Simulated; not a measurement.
**SrFeO3: parallel and opposed starts**

A self-consistent run ends on one state, which hangs on the start. Several orders of SrFeO3 are therefore started and their energies compared.

Main program and level: unnamed code; PBEsol with U = 4.5 eV on Fe d; plane-wave spin-polarised DFT, collinear, default PAW files, self-consistent single point.

**What experiment says.**

“Neutron diffraction study of spin and charge ordering in SrFeO(3-delta)” (2012, arxiv:1207.0921) reports for SrFeO3, cubic perovskite, by single-crystal neutron diffraction (floating-zone crystal annealed at 5 kbar oxygen, 2 K): moment (ordered Fe4+ moment in helical phase I) 2.96 ± 0.012 μB.

### Step 1. Starting point

The structure is cubic, space group Pm-3m (No. 221). The conventional cell has a = 3.829 Å, b = 3.829 Å, c = 3.829 Å, α = 90.00°, β = 90.00°, γ = 90.00°. Nearest to Sr lie 12 O at 2.71 Å. Nearest to Fe lie 6 O at 1.91 Å. O has 2 Fe at 1.91 Å and 4 Sr at 2.71 Å nearest. Farther neighbours and most contacts between anions are not listed.

### Step 2. Start 1: ferro +

The first start has every moment pointing the same way.

The input, input.yaml:

```yaml
crystal:
  lattice:
    - [3.8288137933, 0.0, 0.0]
    - [0.0, 3.8288137933, 0.0]
    - [0.0, 0.0, 3.8288137933]
  atoms:
    - { symbol: Sr, position: [0.0, 0.0, 0.0] }
    - { symbol: Fe, position: [0.5, 0.5, 0.5], spin: 4.0 }
    - { symbol: O, position: [0.0, 0.5, 0.5] }
    - { symbol: O, position: [0.5, 0.0, 0.5] }
    - { symbol: O, position: [0.5, 0.5, 0.0] }
magnetization:
  spin_polarized: true
kpoints:
  mp_grid: { grid: [8, 8, 8] }
hamiltonian:
  xc: pbesol
  hubbard:
    sites: [{ species: Fe, l: d, u_eff: 4.5 }]
    projectors: ortho-atomic
scf:
  occupations: { method: fermi_dirac, width: 0.02 }
checkpoint:
  write: ground.run
  compress: false
  write_wavefunctions: false
  write_every: 100000
```

On the command line:

```sh
$ dft run input.yaml --threads 4 --pin off --max-ram 15360MiB --backend cpu --events-out ev --progress --plain --runs-dir out
```

Numbers of over 12 decimals in the logs are rounded to 6 here.

Output:

```text
Engine: dft, aarch64-unknown-linux-gnu
Pseudopotentials: kind: paw
Pseudopotential: Sr, paw, valence charge 10, recommended cutoff 420 eV (normal), Sr.paw
Pseudopotential: Fe, paw, valence charge 16, recommended cutoff 420 eV (normal), Fe.paw
Pseudopotential: O, paw, valence charge 6, recommended cutoff 420 eV (normal), O.paw
Functional definition: PBEsol
  exchange = pbesol_x
  correlation = pbesol_c
Crystal: 5 atoms, lattice volume = 56.130 Å³
Basis set: ecut = 420 eV, 1045 PW (Γ)
Bands: 29, of which v1, the nominal top of the filled ones, is band 22 counted from 1 (21 counted from 0)
Symmetry: 48 space group operations
Space group: Pm-3m (ITA 221), of the structure as read, at distance tolerance 3.8e-5 Å
Magnetic group: BNS 221.92 (UNI 1594), of the structure as read, at distance tolerance 3.8e-5 Å
k-points: 35 of 512
Non-local potential: Sr, projectors of the file, l = 0: 3, l = 1: 2, l = 2: 2
Non-local potential: Fe, projectors of the file, l = 0: 3, l = 1: 2, l = 2: 3, l = 3: 1
Non-local potential: O, projectors of the file, l = 0: 2, l = 1: 2, l = 2: 1
PAW form: soft (Blöchl's): semilocal exchange-correlation on the pseudo side does not see the compensation charge
PAW frozen core: Sr, regenerated for the run's functional, and the local potential with it (the file was generated under x = pbe(κ = 0.804, μ = 0.219515), c = pbe(β = 0.066725))
PAW frozen core: Fe, regenerated for the run's functional, and the local potential with it (the file was generated under x = pbe(κ = 0.804, μ = 0.219515), c = pbe(β = 0.066725))
PAW frozen core: O, regenerated for the run's functional, and the local potential with it (the file was generated under x = pbe(κ = 0.804, μ = 0.219515), c = pbe(β = 0.066725))
PAW one-centre angular grid: Sr, 110 points (default); XC on 64 Gauss nodes
PAW one-centre angular grid: Fe, 590 points (default); XC on 64 Gauss nodes
PAW one-centre angular grid: O, 110 points (default); XC on 64 Gauss nodes
Initial density: superposition of atomic densities (chi_scale 0.1, normalization cell, long waves kept (reshape's long-wave potential 0.00 eV rms))
Starting moments: Σ|m| = 4 μB on 1 of 5 sites
Initial wavefunctions: pseudopotential atomic-orbital guess
Functional: x = pbesol(κ = 0.804, μ = 0.123457), c = pbesol(β = 0.046)
SCF iter   1: F=—  HF=-9623.565849 eV  |F-HF|=—  |Δ(HF+E_count)|=         —  Δρ=3.71e-2 (↑3.68e-2 ↓3.71e-2)  dr2=2.17e0  dr2_m=1.78e-1  M=4.000 μB ∫|m|=4.221 μB  β_m=1.00  ethr=3.10e-3  ⟨swp⟩=7.7  Hψ=9823  notcnv=0
preconditioner: auto → Resta (q_TF=auto, 2.620 Å⁻¹)  ε∞=5.9  [insulator: Δε(μ)=0.122 eV  Ē_g=13.109 eV  σ=0.020 eV  W_gap=0.87  n_scr=18 (ndim 8)  ℏωp=28.9 eV  f_vac=0.000  D(μ)=0.17/eV (n_scr^D=0)  ε∞_Penn≈5.9]
spin=Collinear: Resta preconditioning applied to the charge; magnetization (m = ρ↑ − ρ↓) channel mixes plain (no charge-response kernel on spin).
SCF iter   2: F=—  HF=-9623.452416 eV  |F-HF|=—  |Δ(HF+E_count)|=   1.13e-1  Δρ=2.20e-2 (↑2.09e-2 ↓2.20e-2)  dr2=1.20e0  dr2_m=3.62e-3  M=4.000 μB ∫|m|=4.266 μB  β_m=1.00  ethr=3.10e-3  ⟨swp⟩=2.3  Hψ=2947  notcnv=0  defer=154
SCF iter   3: F=—  HF=-9623.336496 eV  |F-HF|=—  |Δ(HF+E_count)|=   1.16e-1  Δρ=8.87e-3 (↑8.80e-3 ↓8.87e-3)  dr2=1.82e-1  dr2_m=3.37e-3  M=4.000 μB ∫|m|=4.238 μB  β_m=0.30  ethr=2.72e-3  ⟨swp⟩=2.6  Hψ=3303  notcnv=0  defer=154
SCF iter   4: F=—  HF=-9623.363299 eV  |F-HF|=—  |Δ(HF+E_count)|=   2.68e-2  Δρ=6.15e-3 (↑6.15e-3 ↓5.51e-3)  dr2=4.66e-2  dr2_m=3.85e-3  M=4.000 μB ∫|m|=4.224 μB  β_m=0.30  ethr=4.14e-4  ⟨swp⟩=3.0  Hψ=4027  notcnv=0  defer=151
SCF iter   5: F=—  HF=-9623.392890 eV  |F-HF|=—  |Δ(HF+E_count)|=   2.96e-2  Δρ=4.41e-3 (↑3.67e-3 ↓4.41e-3)  dr2=5.73e-3  dr2_m=6.18e-3  M=4.000 μB ∫|m|=4.209 μB  β_m=0.30  ethr=1.06e-4  ⟨swp⟩=2.6  Hψ=3807  notcnv=0  defer=151
SCF iter   6: F=—  HF=-9623.415466 eV  |F-HF|=—  |Δ(HF+E_count)|=   2.26e-2  Δρ=4.51e-3 (↑2.28e-3 ↓4.51e-3)  dr2=4.20e-3  dr2_m=5.63e-3  M=4.000 μB ∫|m|=4.198 μB  β_m=0.30  ethr=1.30e-5  ⟨swp⟩=2.0  Hψ=3666  notcnv=0  defer=151
SCF iter   7: F=—  HF=-9623.425975 eV  |F-HF|=—  |Δ(HF+E_count)|=   1.05e-2  Δρ=2.63e-3 (↑2.46e-3 ↓2.63e-3)  dr2=1.55e-4  dr2_m=3.28e-3  M=4.000 μB ∫|m|=4.194 μB  β_m=0.30  ethr=9.56e-6  ⟨swp⟩=2.4  Hψ=2883  notcnv=0  defer=151
SCF iter   8: F=—  HF=-9623.431870 eV  |F-HF|=—  |Δ(HF+E_count)|=   5.90e-3  Δρ=2.24e-3 (↑2.02e-3 ↓2.24e-3)  dr2=1.23e-4  dr2_m=2.30e-3  M=4.000 μB ∫|m|=4.189 μB  β_m=0.30  ethr=3.51e-7  ⟨swp⟩=2.0  Hψ=3471  notcnv=0  defer=151
SCF iter   9: F=—  HF=-9623.435173 eV  |F-HF|=—  |Δ(HF+E_count)|=   3.30e-3  Δρ=2.10e-3 (↑2.10e-3 ↓9.79e-4)  dr2=7.28e-4  dr2_m=1.21e-3  M=4.000 μB ∫|m|=4.187 μB  β_m=0.30  ethr=2.79e-7  ⟨swp⟩=2.0  Hψ=3669  notcnv=0  defer=151
SCF iter  10: F=—  HF=-9623.436723 eV  |F-HF|=—  |Δ(HF+E_count)|=   1.55e-3  Δρ=1.59e-3 (↑1.34e-3 ↓1.59e-3)  dr2=3.29e-5  dr2_m=1.11e-3  M=4.000 μB ∫|m|=4.182 μB  β_m=0.30  ethr=2.79e-7  ⟨swp⟩=2.0  Hψ=3208  notcnv=0  defer=151
[...]
spin-set hold released at iteration 10 (site moments contracting): the magnetisation degrees of freedom join the quasi-Newton model from the next iteration; the mixer history was flushed
[...]
SCF 1 converged in 16 iterations: F = -9623.439032 eV  dr2 = 1.72e-8
  greatest PAW one-centre occupation: 1.001 electrons in one spin orbital (limit 2), on the Fe atom at site 1 (counted from 0), in its partial waves of l = 1
Symmetry: 16 space group operations
k-points: 75 of 512
Initial density: read from a saved state, or passed on in memory by an earlier SCF of this step, an earlier step, the calling program or the single point that the run made first
Starting moments: Σ|m| = 4 μB on 1 of 5 sites; this step starts from the density that it was given
[...]
preconditioner: auto → Kerker (q_TF=auto, 2.620 Å⁻¹)  [metal: Δε(μ)=0.018 eV  Ē_g=13.449 eV  σ=0.020 eV  W_gap=0.22  n_scr=18 (ndim 8)  ℏωp=28.9 eV  f_vac=0.000  D(μ)=1.02/eV (n_scr^D=6)]
spin=Collinear: Kerker preconditioning applied to the charge; magnetization (m = ρ↑ − ρ↓) channel mixes plain (no charge-response kernel on spin).
[...]
preconditioner: auto → Resta (q_TF=auto, 2.620 Å⁻¹)  ε∞=5.7  [insulator: Δε(μ)=0.104 eV  Ē_g=13.400 eV  σ=0.020 eV  W_gap=0.81  n_scr=18 (ndim 8)  ℏωp=28.9 eV  f_vac=0.000  D(μ)=0.21/eV (n_scr^D=0)  ε∞_Penn≈5.7]
spin=Collinear: Resta preconditioning applied to the charge; magnetization (m = ρ↑ − ρ↓) channel mixes plain (no charge-response kernel on spin).
SCF iter   3: F=—  HF=-9623.441289 eV  |F-HF|=—  |Δ(HF+E_count)|=   2.28e-2  Δρ=2.73e-3 (↑1.94e-3 ↓2.73e-3)  dr2=1.19e-2  dr2_m=2.67e-4  M=4.000 μB ∫|m|=4.165 μB  ethr=2.27e-6  ⟨swp⟩=1.0  Hψ=13857  notcnv=0
SCF iter   4: F=—  HF=-9623.439045 eV  |F-HF|=—  |Δ(HF+E_count)|=   2.24e-3  Δρ=2.65e-4 (↑1.64e-4 ↓2.65e-4)  dr2=7.79e-5  dr2_m=5.10e-6  M=4.000 μB ∫|m|=4.166 μB  ethr=2.27e-6  ⟨swp⟩=1.0  Hψ=10835  notcnv=0
SCF iter   5: F=—  HF=-9623.439032 eV  |F-HF|=—  |Δ(HF+E_count)|=   1.33e-5  Δρ=1.60e-5 (↑9.15e-6 ↓1.60e-5)  dr2=2.64e-7  dr2_m=2.34e-8  M=4.000 μB ∫|m|=4.166 μB  ethr=1.77e-7  ⟨swp⟩=1.0  Hψ=9536  notcnv=0
SCF iter   6: F=-9623.439032 eV  HF=-9623.439032 eV  |F-HF|=1.84e-10  |Δ(HF+E_count)|=   3.03e-8  Δρ=8.41e-7 (↑7.41e-7 ↓8.41e-7)  dr2=3.48e-10  dr2_m=2.49e-10  M=4.000 μB ∫|m|=4.166 μB  ethr=2.27e-10  ⟨swp⟩=1.7  Hψ=10833  notcnv=0
SCF iter   7: F=-9623.439032 eV  HF=-9623.439032 eV  |F-HF|=1.98e-10  |Δ(HF+E_count)|=  2.00e-10  Δρ=8.67e-7 (↑7.27e-7 ↓8.67e-7)  dr2=3.64e-10  dr2_m=2.51e-10  M=4.000 μB ∫|m|=4.166 μB  ethr=1.00e-12  ⟨swp⟩=1.1  Hψ=17378  notcnv=0
SCF 2 converged in 7 iterations: F = -9623.439032 eV  dr2 = 3.64e-10
SCF iter   1: F=—  HF=-9622.630360 eV  |F-HF|=—  |Δ(HF+E_count)|=         —  Δρ=3.06e-2 (↑4.17e-3 ↓3.06e-2)  dr2=2.89e-1  dr2_m=1.35e-1  M=3.856 μB ∫|m|=3.997 μB  ethr=2.27e-6  ⟨swp⟩=1.3  Hψ=40102  notcnv=0
preconditioner: auto → Resta (q_TF=auto, 2.620 Å⁻¹)  ε∞=5.6  [insulator: Δε(μ)=0.081 eV  Ē_g=13.453 eV  σ=0.020 eV  W_gap=0.57  n_scr=18 (ndim 8)  ℏωp=28.9 eV  f_vac=0.000  D(μ)=0.50/eV (n_scr^D=0)  ε∞_Penn≈5.6]
spin=Collinear: Resta preconditioning applied to the charge; magnetization (m = ρ↑ − ρ↓) channel mixes plain (no charge-response kernel on spin).
SCF iter   2: F=—  HF=-9623.438135 eV  |F-HF|=—  |Δ(HF+E_count)|=         —  Δρ=2.53e-3 (↑2.38e-3 ↓2.53e-3)  dr2=9.35e-3  dr2_m=9.22e-4  M=4.000 μB ∫|m|=4.150 μB  ethr=2.27e-6  ⟨swp⟩=1.0  Hψ=19109  notcnv=0
SCF iter   3: F=—  HF=-9623.439033 eV  |F-HF|=—  |Δ(HF+E_count)|=   8.98e-4  Δρ=9.03e-5 (↑6.86e-5 ↓9.03e-5)  dr2=1.08e-5  dr2_m=8.67e-7  M=4.000 μB ∫|m|=4.166 μB  ethr=2.27e-6  ⟨swp⟩=1.0  Hψ=10237  notcnv=0
SCF iter   4: F=-9623.439032 eV  HF=-9623.439032 eV  |F-HF|=1.82e-8  |Δ(HF+E_count)|=   1.06e-6  Δρ=3.83e-6 (↑3.83e-6 ↓3.05e-6)  dr2=1.92e-8  dr2_m=4.37e-10  M=4.000 μB ∫|m|=4.166 μB  ethr=2.27e-10  ⟨swp⟩=2.6  Hψ=12492  notcnv=0
SCF iter   5: F=-9623.439032 eV  HF=-9623.439032 eV  |F-HF|=1.85e-8  |Δ(HF+E_count)|=  1.89e-10  Δρ=3.85e-6 (↑3.85e-6 ↓3.09e-6)  dr2=1.96e-8  dr2_m=4.31e-10  M=4.000 μB ∫|m|=4.166 μB  ethr=4.37e-11  ⟨swp⟩=1.0  Hψ=15054  notcnv=0
SCF 3 converged in 5 iterations: F = -9623.439032 eV  dr2 = 1.96e-8
an SCF from another whole filling of 1 corrected shell (1 electron), with 32 of the crystal's symmetry operations given up (75 k-points in place of 35), reached no lower state that the run goes on to. This is no proof of a minimum. Whole fillings of corrected shells: 2 of 2 tried, 0 with no close
SCF converged after 16 iterations
Magnetization: 4.0000 μB (24.0000 up, 20.0000 down)
Absolute magnetization: 4.1791 μB (∫|ρ↑−ρ↓|, with the PAW one-centre terms)
Spin contamination: 0.1569 ħ² per cell (⟨S²⟩ above its minimum at these occupations)
Per-site moments (μB) at R_I (Å): [(0.00846651, 1.116794), (3.388965, 0.789693), (0.069690, 0.789693), (0.069690, 0.789693), (0.069690, 0.789693)]
Free energy (F): -9623.439032 eV
Harris-Foulkes:  -9623.439032 eV  (|F-HF|=1.47e-8)
Internal energy: -9623.438658 eV  (E = F + TS)
E sigma→0 (E₀):  -9623.438845 eV
Entropy (-TS):   -0.000373 eV (-0.075 meV/atom)
Fermi energy:    10.762808 eV
--- Per-component energies (eV) ---
  E_band       = -372.640125
  E_kinetic    = 1110.119416
  E_local      = -4332.780156  (includes V_loc(G=0)·N_el)
  E_nonlocal   = 568.016247
  E_hartree    = 1660.404544
  E_xc         = -507.405169
  E_vxc        = -593.593830  (∫ρ·V_xc dr)
  E_hubbard    = 2.515676  (on-site DFT+U / exact-exchange correction)
  E_vhub       = -8.569061  (the Hubbard potential's part of the band-sum identity)
  E_paw        = -4431.729419  (= ΣΔE_a)
  E_vpaw       = -436.654752  (= ΣTr[D̂ρ^β])
  E_aug_tail   = 0.008673  (compensation charges beyond the density's cutoff)
  E_ewald      = -3693.007883
  E_core_change = 0.419413  (= ΣΔE_core)
  E_smearing   = -0.000373  (= −TS)
  E_closure    = -0.000000  (closes the sum)
  Σ components = -9623.439032   (vs F -9623.439032, Δ=0.00e0)
Occupation matrices written to <dir>
```

It took 42 s on 4 threads of Arm Neoverse V1, shared host; peak memory 0.87 GiB; 2.7 min of CPU time.

Site moment by atom:

| atom | site moment (μB) |
| --- | --- |
| Sr1 | 0.01 |
| Fe2 | 3.39 |
| O3 | 0.07 |
| O4 | 0.07 |
| O5 | 0.07 |

The run ends ferromagnetic, with moments up to 3.39 μB.

### Step 3. Start 2: antiferro q=(1/2,1/2,1/2) +−

Wavevectors q are in fractions of the reciprocal vectors of the first cell as typed.

Opposed moments come next; the k mesh has the same density, so that energies compare.

To compare like with like, the orbital state of the lowest run so far is carried over.

This order needs a doubled cell of 10 atoms.

The input, input.yaml:

```yaml
crystal:
  lattice:
    - [7.6576275866, 0.0, 0.0]
    - [3.8288137933, 3.8288137933, 0.0]
    - [3.8288137933, 0.0, 3.8288137933]
  atoms:
    - { symbol: Sr, position: [0.0, 0.0, 0.0] }
    - { symbol: Sr, position: [0.5, 0.0, 0.0] }
    - { symbol: Fe, position: [0.75, 0.5, 0.5], spin: 4.0 }
    - { symbol: Fe, position: [0.25, 0.5, 0.5], spin: -4.0 }
    - { symbol: O, position: [0.5, 0.5, 0.5] }
    - { symbol: O, position: [0.0, 0.5, 0.5] }
    - { symbol: O, position: [0.0, 0.0, 0.5] }
    - { symbol: O, position: [0.5, 0.0, 0.5] }
    - { symbol: O, position: [0.0, 0.5, 0.0] }
    - { symbol: O, position: [0.5, 0.5, 0.0] }
magnetization:
  spin_polarized: true
kpoints:
  mp_grid: { grid: [4, 8, 8] }
hamiltonian:
  xc: pbesol
  hubbard:
    occupation_matrices:
      a1_more:
        matrix:
          - [0.8918, 0.0, 0.0, 0.0, 0.0]
          - [0.0, 0.9976, 0.0, 0.0, 0.0]
          - [0.0, 0.0, 0.9976, 0.0, 0.0]
          - [0.0, 0.0, 0.0, 0.8918, 0.0]
          - [0.0, 0.0, 0.0, 0.0, 0.9976]
      a1_less:
        matrix:
          - [0.3467, 0.0, 0.0, 0.0, 0.0]
          - [0.0, 0.1916, 0.0, 0.0, 0.0]
          - [0.0, 0.0, 0.1916, 0.0, 0.0]
          - [0.0, 0.0, 0.0, 0.3467, 0.0]
          - [0.0, 0.0, 0.0, 0.0, 0.1916]
    sites:
      - { site: 2, l: d, u_eff: 4.5, starting_ns: [{ spin: up, occupation_matrix: a1_more }, { spin: down, occupation_matrix: a1_less }] }
      - { site: 3, l: d, u_eff: 4.5, starting_ns: [{ spin: up, occupation_matrix: a1_less }, { spin: down, occupation_matrix: a1_more }] }
    projectors: ortho-atomic
scf:
  occupations: { method: fermi_dirac, width: 0.02 }
  lower_state_search: "off"
checkpoint:
  write: ground.run
  compress: false
  write_wavefunctions: false
  write_every: 100000
```

Output:

```text
[...]
Crystal: 10 atoms, lattice volume = 112.259 Å³
Basis set: ecut = 420 eV, 2133 PW (Γ)
Bands: 58, of which v1, the nominal top of the filled ones, is band 44 counted from 1 (43 counted from 0)
Symmetry: 48 space group operations
[...]
k-points: 19 of 256
[...]
Starting moments: Σ|m| = 8 μB on 2 of 10 sites
Starting magnetic order: antiferromagnet; a translation exchanges its spin sublattices: spin-degenerate at every k-point
[...]
SCF iter   1: F=—  HF=-19246.743923 eV  |F-HF|=—  |Δ(HF+E_count)|=         —  Δρ=3.76e-2 (↑3.76e-2 ↓3.76e-2)  dr2=4.81e0  dr2_m=1.50e-1  M=0.000 μB ∫|m|=7.258 μB  β_m=1.00  ethr=3.10e-3  ⟨swp⟩=7.3  Hψ=4612  notcnv=0  defer=14
[...]
SCF iter  21: F=-19246.218353 eV  HF=-19246.218353 eV  |F-HF|=6.16e-9  |Δ(HF+E_count)|=   3.12e-7  Δρ=1.41e-6 (↑1.41e-6 ↓1.41e-6)  dr2=7.57e-9  dr2_m=3.65e-12  M=0.000 μB ∫|m|=7.289 μB  ethr=5.22e-11  ⟨swp⟩=1.0  Hψ=2974  notcnv=0
SCF 1 converged in 21 iterations: F = -19246.218353 eV  dr2 = 7.57e-9
[...]
SCF converged after 21 iterations
an eigenvalue changed by more than its tolerance at an iteration that met the thresholds in force, so the SCF went on 2 times, its first undamped step at iteration 19: the last check found none over its tolerance
Magnetization: 0.0000 μB (44.0000 up, 44.0000 down)
Absolute magnetization: 7.2941 μB (∫|ρ↑−ρ↓|, with the PAW one-centre terms)
[...]
Per-site moments (μB) at R_I (Å): [(-3.591021822452916e-16, 1.116794), (3.5538998268033577e-16, 1.116794), (3.234040, 0.789693), (-3.234040, 0.789693), (-1.2257242773708526e-16, 0.789693), (1.315167983629621e-16, 0.789693), (-8.467707424570566e-18, 0.789693), (-2.1660617506965898e-17, 0.789693), (-3.0691101346362735e-17, 0.789693), (2.5484599334914897e-17, 0.789693)]
Free energy (F): -19246.218353 eV
[...]
Internal energy: -19246.207472 eV  (E = F + TS)
E sigma→0 (E₀):  -19246.212913 eV
Entropy (-TS):   -0.010881 eV (-1.088 meV/atom)
Fermi energy:    10.448482 eV
[...]
--- Specified on-site occupations, and those of the state reported ---
  electrons in the specified blocks: 12.0892 specified, 12.1994 found
  site 2 (l=d) ↓: largest change of an orbital's occupation 0.0849; electrons 1.2682 specified, 1.3634 found; spectral distance 0.1275
  site 3 (l=d) ↑: largest change of an orbital's occupation 0.0849; electrons 1.2682 specified, 1.3634 found; spectral distance 0.1275
[...]
Occupation matrices written to <dir>
```

The job ended after 5.6 s (4 threads; peak memory 0.65 GiB).

Site moment by atom:

| atom | site moment (μB) |
| --- | --- |
| Sr1 | 0.00 |
| Sr2 | 0.00 |
| Fe3 | 3.23 |
| Fe4 | -3.23 |
| O5 | 0.00 |
| O6 | 0.00 |
| O7 | 0.00 |
| O8 | 0.00 |
| O9 | 0.00 |
| O10 | 0.00 |

The run ends antiferromagnetic, with moments up to 3.23 μB, 66.0 meV an atom above the first run in free energy.

[end of part 1 of 2]

[Logs and program files are shortened in this print: banners, set-up blocks, solver, clock and traceback lines can be left out without a mark of their own.]

[Logs are printed without paths, hosts, clocks, repeated set-up lines and the standing remarks that a program may print on its own settings, such as how far it seeks lower states.]

[Hosts, paths, dates, database ids (printed as entryN), source tags and the programs' standing remarks are cut or masked in the printed files.]

[Where a cell is said to come from a database of computed structures, the database is the Materials Project.]
